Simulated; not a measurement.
## Phonons of SnS2 (Berndtite-2T, P-3m1) against volume

Aim: how do the optical modes of SnS2 (Berndtite-2T, P-3m1) move with volume?

Calculated with an electronic-structure code; DFT PBEsol+D3(BJ), scalar-relativistic, plane waves, PAW; PAW set soft_1.

**Measured values to reproduce.**

“Temperature Dependent Excitonic Transition Energy and Enhanced Electron-Phonon Coupling in Layered Ternary SnS2-xSex Semiconductors with Fully Tunable Stoichiometry” (2021, pmc:8069899) reports for SnS2, CdI2-type layered, by HRTEM (CVT-grown single crystal): lattice constant a 3.67 ± 0.02 Å [a from HRTEM images, limited precision; measurement temperature not stated]; lattice constant c 5.89 ± 0.02 Å [measurement temperature not stated].

Most raw output is cut from this account.

The database entry behind the starting cell differs from later determinations by our own check (c about 0.5 % short), so it need not match the best structure at ambient conditions.

In doubt: the program warns that the response may not be converged on this k-mesh (step 4), which bears on the force constants and all frequencies.

## (1) The starting structure

It takes space group P-3m1 (No. 164, trigonal). Conventional cell: a = 3.639 Å, b = 3.639 Å, c = 5.868 Å, α = 90.00°, β = 90.00°, γ = 120.00°. S has 3 Sn at 2.56 Å nearest. Sn has 6 S at 2.56 Å nearest. Farther neighbours and most contacts between anions are not listed.

## (2) Relaxation

The cell and atoms are relaxed, since residual forces and stress would shift the frequencies.

File input.yaml:

```yaml
crystal:
  lattice:
    - [3.639, 0.0, 0.0]
    - [-1.8195, 3.1514664444, 0.0]
    - [0.0, 0.0, 5.868]
  atoms:
    - { symbol: S, position: [0.33333333, 0.66666667, 0.25] }
    - { symbol: S, position: [0.66666667, 0.33333333, 0.75] }
    - { symbol: Sn, position: [0.0, 0.0, 0.0] }
kpoints:
  mp_grid: { grid: [9, 9, 6] }
hamiltonian:
  xc: pbesol
  dispersion: d3bj
  pseudopotentials: { kind: paw, paw: { folder: soft_1 }, xc_functional: pbe }
scf:
  occupations: { method: gaussian, width: 0.02 }
output:
  forces: true
  stress: true
  eigenvalues: true
relax:
  adjacent_minimum: "off"
  f_tol: 0.005
  max_steps: 80
  cell: { stress_tol: 0.05 }
```

On the command line:

```sh
dft run input.yaml --threads 4 --pin off --max-ram 10240MiB --backend cpu --events-out ev --progress --plain --runs-dir out
```

Wall time 18 s (4 threads of AMD EPYC (Zen 3), shared host); peak memory 0.43 GiB; 57 s of CPU time.

The steps of the relaxation:

```csv
step,energy less that of the first step (eV),largest force component (eV/Å),pressure (GPa),volume (Å³)
1,0.0000,0.1119,-0.96,67.30
2,0.0086,0.3919,0.50,61.92
3,-0.0162,0.0214,-0.41,65.24
4,-0.0226,0.0223,0.15,63.46
5,-0.0232,0.0283,-0.02,63.43
6,-0.0233,0.0257,0.14,63.41
7,-0.0234,0.0000,0.00,63.46
8*,-0.0230,0.0002,0.00,63.46
```

Relaxation steps marked * repeat the geometry before them on a plane-wave basis chosen anew for their cell, so energy and pressure can jump there. Relaxation step 2 was tried and not accepted.

The run keeps the 12 symmetry operations that it works with, so distortions that break them were not tested.

```csv
"conventional cell, symmetrised",before,after,change
a (Å),3.639,3.626,-0.4 %
b (Å),3.639,3.626,-0.4 %
c (Å),5.868,5.573,-5.0 %
volume (Å³/atom),22.43,21.15,-5.7 %
```

The atoms that moved most (Å, as changes of fractional coordinates times the final cell):

```csv
atom,dx,dy,dz,length
S2,0.000,0.000,-0.080,0.080
S1,0.000,0.000,0.080,0.080
```

Final coordinates:

```xyz
3
Lattice="3.6261 0.0000 0.0000 -1.8130 3.1403 0.0000 0.0000 0.0000 5.5734" Properties=species:S:1:pos:R:3 pbc="T T T"
S     0.0000    2.0935    1.4737
S     1.8130    1.0468    4.0997
Sn    0.0000    0.0000    0.0000
```

Numbers from this step:

```
pressure          : 2.56e-4 GPa
gap on the k-mesh : 0.9699 eV
volume per atom   : 21.15 Å³
```

In this step the volume went from 22.43 to 21.15 Å³/atom.

## (3) Tight relaxation

A first tight relaxation and response on 9×9×6 k points, not shown, drew a warning on the mesh, so the tight relaxation is repeated on 12×12×8 points.

File input.yaml:

```yaml
crystal:
  lattice:
    - [3.6260966215, 0.0, 0.0]
    - [-1.8130483107, 3.1402917908, 0.0]
    - [0.0, 0.0, 5.5734019166]
  atoms:
    - { symbol: S, position: [0.3333333333, 0.6666666667, 0.2644108617] }
    - { symbol: S, position: [0.6666666667, 0.3333333333, 0.7355891383] }
    - { symbol: Sn, position: [0.0, 0.0, 0.0] }
kpoints:
  mp_grid: { grid: [12, 12, 8] }
hamiltonian:
  xc: pbesol
  dispersion: d3bj
  pseudopotentials: { kind: paw, paw: { folder: soft_1 }, xc_functional: pbe }
scf:
  occupations: { method: fixed }
output:
  forces: true
  stress: true
  eigenvalues: true
  write_density: true
  write_potential: true
  elf: true
  volumetric_format: npy
relax:
  adjacent_minimum: "off"
  f_tol: 0.001
  max_steps: 60
  cell: { stress_tol: 0.01 }
```

Wall time 9.9 s (4 threads); peak memory 0.47 GiB; 33 s of CPU time.

Little changed from the start: no atom moved by 0.005 Å and no cell edge by 0.1 %.

This step gave:

| Item | Value |
| --- | --- |
| pressure | -6.93e-4 GPa |
| gap on the k-mesh | 0.9982 eV |

Electrostatic potential energy in the ac plane at fractional y = 0.000, with atoms of Sn within 0.2 Å of it. With pseudopotentials it is smooth inside the atoms' cores, unlike the true potential.

Ten even steps from '_' (-21 eV) to '@' (13 eV), each cell a mean:
```
@@##..__++##%%@@%%##==__--%%
==::__::**%%%%%%%%##**..__--
____::++##%%%%%%%%%%##==..__
==++**##%%%%%%%%%%%%%%##**++
####%%%%%%%%%%##%%%%%%%%%%##
%%%%@@@@%%%%%%##%%%%@@@@@@%%
@@@@@@@@@@%%%%%%%%@@@@@@@@@@
@@@@@@@@@@@@@@%%@@@@@@@@@@@@
@@@@@@@@@@@@@@@@@@@@@@@@@@@@
@@@@@@@@@@@@@@@@@@@@@@@@@@@@
@@@@@@@@@@@@@@@@@@@@@@@@@@@@
@@@@@@@@@@@@@@@@@@@@@@@@@@@@
@@@@@@@@@@@@@@@@@@@@@@@@@@@@
@@@@@@@@@@%%%%%%%%@@@@@@@@@@
@@@@@@@@@@%%%%##%%%%@@@@@@@@
%%%%%%%%%%%%%%##%%%%%%%%%%%%
++**##%%%%%%%%%%%%%%%%##**++
__..--**##%%%%%%%%%%##++--..
::..__--**%%%%%%%%%%**..__..
@@**....++%%%%%%%%##==__::##
@@@@--__==##%%%%%%##--__++@@
```
Columns run along a (3.6 Å; values clipped at the 3rd and 97th percentile), rows up along c (5.6 Å). Atoms in or near the plane, at fractional coordinates: Sn at (0.00, 0.00).

ELF in the ac plane at fractional y = 0.000, with atoms of Sn within 0.2 Å of it. It is the smooth field of the valence electrons, not physical close to the nuclei.

Ten even steps from '_' (0.00) to '@' (0.76), each cell a mean:
```
____..------::::::----::____
__..::----==========----::..
::::----==**********==----::
------==**%%%%%%%%##**==----
::::--++##%%@@@@@@%%**==--::
....::==##@@@@@@@@%%**--::..
____..--**%%@@@@@@%%**--..__
______::++##%%%%%%**==::____
______..::==++++==--::..____
__________..........________
__________........__________
________..::------::..______
______::==**##%%##**==..____
____..--**%%@@@@@@%%++::..__
....::==##@@@@@@@@%%**--....
::::--++##@@@@@@@@%%##==::::
::::--==**%%@@@@%%%%**==--::
::------++########**++------
__..::----==========----::..
____..------::::------::..__
______::--::::..::::--::____
```
Columns run along a (3.6 Å), rows up along c (5.6 Å). Atoms in or near the plane, at fractional coordinates: Sn at (0.00, 0.00).

Valence density in the ac plane at fractional y = 0.000, with atoms of Sn within 0.2 Å of it. It is the smooth field of the valence electrons, not physical close to the nuclei.

Ten steps, logarithmic in the rise over the least value, from '0' (0 e/Å³) to '9' (12 e/Å³), each cell a mean:
```
99742211123579
87632211222467
65432222222345
22222222222222
11122223222111
11112223222111
00011222221100
00001122111000
00000111110000
00000001000000
00000001000000
00000111100000
00001112111000
00011222221100
00112222221110
11112223222111
22222222222222
44322222222234
77532222222467
98742211123579
99753211123689
```
Columns run along a (3.6 Å), rows up along c (5.6 Å). Atoms in or near the plane, at fractional coordinates: Sn at (0.00, 0.00).

The largest force component left is 0.97 meV/Å and the pressure is -0.001 GPa, within the tolerances set. The cell now holds 21.15 Å³/atom.

## (4) Modes at rest

The modes at rest are the reference of the series, and the response to a field gives the dielectric tensor and the Born charges.

input.yaml, the sections that differ from step 3:

```yaml
output:
  eigenvalues: true
phonons:
  method: dfpt
  dielectric: true
  rigid_motions: translations
  raman: true
# crystal, kpoints, hamiltonian, scf: as in step 3
# relax: removed
```

Elapsed: 15 min, on 4 threads; peak memory 3.2 GiB.

Numbers from this step:

```yaml
sum_rule_residual_before_enforcement: 8.48e-5 eV/Å²
miss_of_the_charge_sum_rule: 5.18e-4 e
estimated_error_of_the_dielectric_tensor: 0.03530
estimated_error_of_the_born_charges: 0.02097 e
point_group: -3m
highest_optical_mode_at_the_zone_centre_no_lo_to_term: 338.5 cm⁻¹
lowest_optical_zone_centre_mode: 210.2 cm⁻¹
mean_high_frequency_dielectric_constant: 9.293
largest_born_charge_third_of_the_trace: 4.066 e
mean_static_dielectric_constant: 16.47
top_of_the_zone_centre_spectrum_with_the_field: 354.8 cm⁻¹
```

Without the LO-TO term. Patterns of degenerate modes are one choice out of their space. Modes at Γ, with each element's share of the kinetic energy:

```csv
mode,frequency (cm⁻¹),symmetry,S %,Sn %
1,0.0,acoustic,35,65
2,0.0,acoustic,35,65
3,0.0,acoustic,35,65
4,210.2,Eu,65,35
5,210.2,Eu,65,35
6,220.2,Eg,100,0
7,220.2,Eg,100,0
8,313.4,A1g,100,0
9,338.5,A2u,65,35
```

Displacements in mode 5 (210.2 cm⁻¹), the largest set to 1:
```
S1  -1.00  0.53  0.00
S2  -1.00  0.53  0.00
Sn3  0.54 -0.29  0.00
```

Displacements in mode 9 (338.5 cm⁻¹), the largest set to 1:
```
S1   0.00  0.00 -1.00
S2   0.00  0.00 -1.00
Sn3  0.00  0.00  0.54
```

Optical modes at the zone centre, without and with the macroscopic field of the longitudinal modes; each column is sorted by frequency, so a row need not hold one and the same mode. Modes with and without the field, by row:

```csv
rank among optical modes,no field (cm⁻¹),"q along (1, 0, 0) (cm⁻¹)","q along (0, 0, 1) (cm⁻¹)"
1,210.2,210.2,210.2
2,210.2,220.2,210.2
3,220.2,220.2,220.2
4,220.2,302.7,220.2
5,313.4,313.4,313.4
6,338.5,338.5,354.8
```

Born charge (rows field, columns displacement) (e), principal values of the symmetric part by kind of site:

```csv
atom,atoms with these values,low,middle,high,mean
S1,2,-2.48,-2.48,-1.15,-2.03
Sn3,1,2.29,4.95,4.95,4.07
```

In full for S1:

```
-2.48  0.00  0.00
 0.00 -2.48  0.00
 0.00  0.00 -1.15
```

High-frequency dielectric tensor:

```
9.62 0.00 0.00
0.00 9.62 0.00
0.00 0.00 8.63
```

Static dielectric tensor (ions relaxed, fixed cell):

```
19.97  0.00  0.00
 0.00 19.97  0.00
 0.00  0.00  9.48
```

Transverse modes. Infrared lines, with heights relative to the strongest:

```csv
position (cm⁻¹),label,relative intensity
210,Eu,100
220,Eg,0.0
313,A1g,0.0
338,A2u,11
```

Activity x (w_L - w)^4 (n + 1)/w, 532 nm, 300 K; the tensors are static ones, while 532 nm light lies above the computed direct gap, where resonance would change the heights; modes without the macroscopic field alone. Lines of the Raman spectrum (strongest = 100):

```csv
position (cm⁻¹),label,relative intensity
210,Eu,0.0
220,Eg,2.6
313,A1g,100
338,A2u,0.0
```

Before it was imposed, the acoustic sum rule was missed by 8.5e-5 eV/Å² and the charge sum rule by 5.2e-4 e. Small misses are needed for a sound result but don't prove that mesh and cutoff are converged. The lowest optical mode is real, 210 cm⁻¹.

The log warns of the k mesh: “the force constants stand on the 12×12×8 k-mesh, whose period is 13.16 times the interband length at k = (0.0000, 0.0000, 0.0000), direct gap 1.575 eV, under 14: take them and everything formed from them as unconverged”. So the frequencies of this run count as unconverged too.

## (5) Relaxation of a member: 1.06 times the volume at rest

The cell is set to 1.06 times the volume at rest, and shape and atoms relax at that volume.

input.yaml, the sections that differ from step 4:

```yaml
crystal:
  lattice:
    - [3.6640424137, 0.0, 0.0]
    - [-1.8320212069, 3.1731538108, 0.0]
    - [0.0, 0.0, 5.7860740535]
  atoms:
    - { symbol: S, position: [0.3333333333, 0.6666666667, 0.2563995536] }
    - { symbol: S, position: [0.6666666667, 0.3333333333, 0.7436004464] }
    - { symbol: Sn, position: [0.0, 0.0, 0.0] }
scf:
  occupations: { method: gaussian, width: 0.02 }
output:
  forces: true
  stress: true
  eigenvalues: true
relax:
  adjacent_minimum: "off"
  f_tol: 0.001
  max_steps: 60
  cell: { stress_tol: 0.01, fix: [volume] }
# kpoints, hamiltonian: as in step 4
# phonons: removed
```

Wall time 23 s (4 threads); peak memory 0.48 GiB.

The steps of the relaxation:

```csv
step,energy less that of the first step (eV),largest force component (eV/Å),pressure (GPa),volume (Å³)
1,0.0000,0.1746,-2.70,67.27
2,-0.0005,0.2003,-0.95,67.27
3,-0.0044,0.0011,-1.66,67.27
4,-0.0044,0.0013,-1.61,67.27
5,-0.0044,0.0000,-1.59,67.27
6*,-0.0044,0.0000,-1.59,67.27
```

Relaxation steps marked * repeat the geometry before them on a plane-wave basis chosen anew for their cell, so energy and pressure can jump there.

Forces are held to the 12 operations that the run works with; a distortion that breaks them can't arise in this run.

```csv
"conventional cell, symmetrised",before,after,change
a (Å),3.664,3.646,-0.5 %
b (Å),3.664,3.646,-0.5 %
c (Å),5.786,5.843,+1.0 %
volume (Å³/atom),22.42,22.42,-0.0 %
```

The atoms that moved most (Å, as changes of fractional coordinates times the final cell):

```csv
atom,dx,dy,dz,length
S1,0.000,0.000,-0.024,0.024
S2,0.000,0.000,0.024,0.024
```

The relaxed structure:

```cif
data_structure
_symmetry_space_group_name_H-M 'P 1'
_symmetry_Int_Tables_number 1
_cell_length_a 3.6463
_cell_length_b 3.6463
_cell_length_c 5.8426
_cell_angle_alpha 90.000
_cell_angle_beta 90.000
_cell_angle_gamma 120.000
_cell_volume 67.27
loop_
_atom_site_label
_atom_site_type_symbol
_atom_site_fract_x
_atom_site_fract_y
_atom_site_fract_z
_atom_site_occupancy
S1 S 0.33333 0.66667 0.25232 1
S2 S 0.66667 0.33333 0.74768 1
Sn3 Sn 0.00000 0.00000 0.00000 1
```

Numbers from this step:

```yaml
pressure: -1.593 GPa
gap_on_the_k_mesh: 1.287 eV
volume_per_atom: 22.42 Å³
```

The largest force component left is 0.013 meV/Å, at a pressure of -1.59 GPa.

## (6) Zone-centre modes of the member: 1.06 times the volume at rest

The zone-centre modes follow for 1.06 times the volume at rest, with the response to a field.

input.yaml, the sections that differ from step 5:

```yaml
crystal:
  lattice:
    - [3.6462831403, 0.0, 0.0]
    - [-1.8231415702, 3.1577738289, 0.0]
    - [0.0, 0.0, 5.8425736205]
  atoms:
    - { symbol: S, position: [0.3333333333, 0.6666666667, 0.2523190862] }
    - { symbol: S, position: [0.6666666667, 0.3333333333, 0.7476809138] }
    - { symbol: Sn, position: [0.0, 0.0, 0.0] }
scf:
  occupations: { method: fixed }
output:
  eigenvalues: true
phonons:
  method: dfpt
  dielectric: true
  rigid_motions: translations
# kpoints, hamiltonian: as in step 5
# relax: removed
```

The job ended after 4.1 min (4 threads; peak memory 1.6 GiB; 15 min of CPU time).

Numbers from this step:

```yaml
sum_rule_residual_before_enforcement: 5.20e-5 eV/Å²
miss_of_the_charge_sum_rule: 0.001937 e
estimated_error_of_the_dielectric_tensor: 0.02975
estimated_error_of_the_born_charges: 0.02067 e
highest_optical_mode_at_the_zone_centre_no_lo_to_term: 337.5 cm⁻¹
lowest_optical_zone_centre_mode: 205.0 cm⁻¹
mean_high_frequency_dielectric_constant: 8.174
largest_born_charge_third_of_the_trace: 3.909 e
mean_static_dielectric_constant: 15.09
top_of_the_zone_centre_spectrum_with_the_field: 351.1 cm⁻¹
```

Without the LO-TO term. Patterns of degenerate modes are one choice out of their space. The modes at Γ (shares of kinetic energy by element, %):

```csv
mode,frequency (cm⁻¹),symmetry,S %,Sn %
1,0.0,acoustic,35,65
2,0.0,acoustic,35,65
3,0.0,acoustic,35,65
4,205.0,Eu,65,35
5,205.0,Eu,65,35
6,206.1,Eg,100,0
7,206.1,Eg,100,0
8,306.2,A1g,100,0
9,337.5,A2u,65,35
```

Transverse modes. Lines of the infrared spectrum (strongest = 100):

```csv
position (cm⁻¹),relative intensity
205,100
206,0.0
306,0.0
338,7.5
```

Without the LO-TO term the lowest optical mode is real, 205 cm⁻¹, and the highest lies at 337.5 cm⁻¹.

Between step 4 and this run (volume ratio 1.06) the value for the mean high-frequency dielectric constant moves from 9.29 to 8.17 (-12 %).

## (7) Relaxation of a member: 0.9 times the volume at rest

The cell is set to 0.9 times the volume at rest, and shape and atoms relax at that volume.

input.yaml, the sections that differ from step 6:

```yaml
crystal:
  lattice:
    - [3.5541073694, 0.0, 0.0]
    - [-1.7770536847, 3.0779472696, 0.0]
    - [0.0, 0.0, 5.2213226252]
  atoms:
    - { symbol: S, position: [0.3333333333, 0.6666666667, 0.2796198805] }
    - { symbol: S, position: [0.6666666667, 0.3333333333, 0.7203801195] }
    - { symbol: Sn, position: [0.0, 0.0, 0.0] }
scf:
  occupations: { method: gaussian, width: 0.02 }
output:
  forces: true
  stress: true
  eigenvalues: true
relax:
  adjacent_minimum: "off"
  f_tol: 0.001
  max_steps: 60
  cell: { stress_tol: 0.01, fix: [volume] }
# kpoints, hamiltonian: as in step 6
# phonons: removed
```

Elapsed: 18 s, on 4 threads; peak memory 0.46 GiB; 60 s of CPU time.

The steps of the relaxation:

```csv
step,energy less that of the first step (eV),largest force component (eV/Å),pressure (GPa),volume (Å³)
1,0.0000,0.2026,7.25,57.12
2,-0.0018,0.1500,5.84,57.12
3,-0.0037,0.0037,6.31,57.12
4,-0.0037,0.0004,6.31,57.12
5*,-0.0037,0.0004,6.31,57.12
```

Relaxation steps marked * repeat the geometry before them on a plane-wave basis chosen anew for their cell, so energy and pressure can jump there.

The run keeps the 12 symmetry operations that it works with, so distortions that break them were not tested.

```csv
"conventional cell, symmetrised",before,after,change
a (Å),3.554,3.565,+0.3 %
b (Å),3.554,3.565,+0.3 %
c (Å),5.221,5.189,-0.6 %
volume (Å³/atom),19.04,19.04,-0.0 %
```

The atoms that moved most (Å, as changes of fractional coordinates times the final cell):

```csv
atom,dx,dy,dz,length
S1,0.000,0.000,0.019,0.019
S2,0.000,0.000,-0.019,0.019
```

Final coordinates:

```
S Sn
1.0
     3.56527    0.00000    0.00000
    -1.78263    3.08761    0.00000
     0.00000    0.00000    5.18868
S Sn
2 1
Direct
  0.33333 0.66667 0.28319
  0.66667 0.33333 0.71681
  0.00000 0.00000 0.00000
```

Numbers from this step:

| Item | Value |
| --- | --- |
| pressure | 6.309 GPa |
| gap on the k-mesh | 0.4483 eV |
| volume per atom | 19.04 Å³ |

The largest force component left is 0.38 meV/Å, at a pressure of 6.31 GPa.

[end of part 1 of 2]

[Logs are printed without paths, hosts, clocks, repeated set-up lines and the standing remarks that a program may print on its own settings, such as how far it seeks lower states.]

[Hosts, paths, dates, database ids (printed as entryN), source tags and the programs' standing remarks are cut or masked in the printed files.]
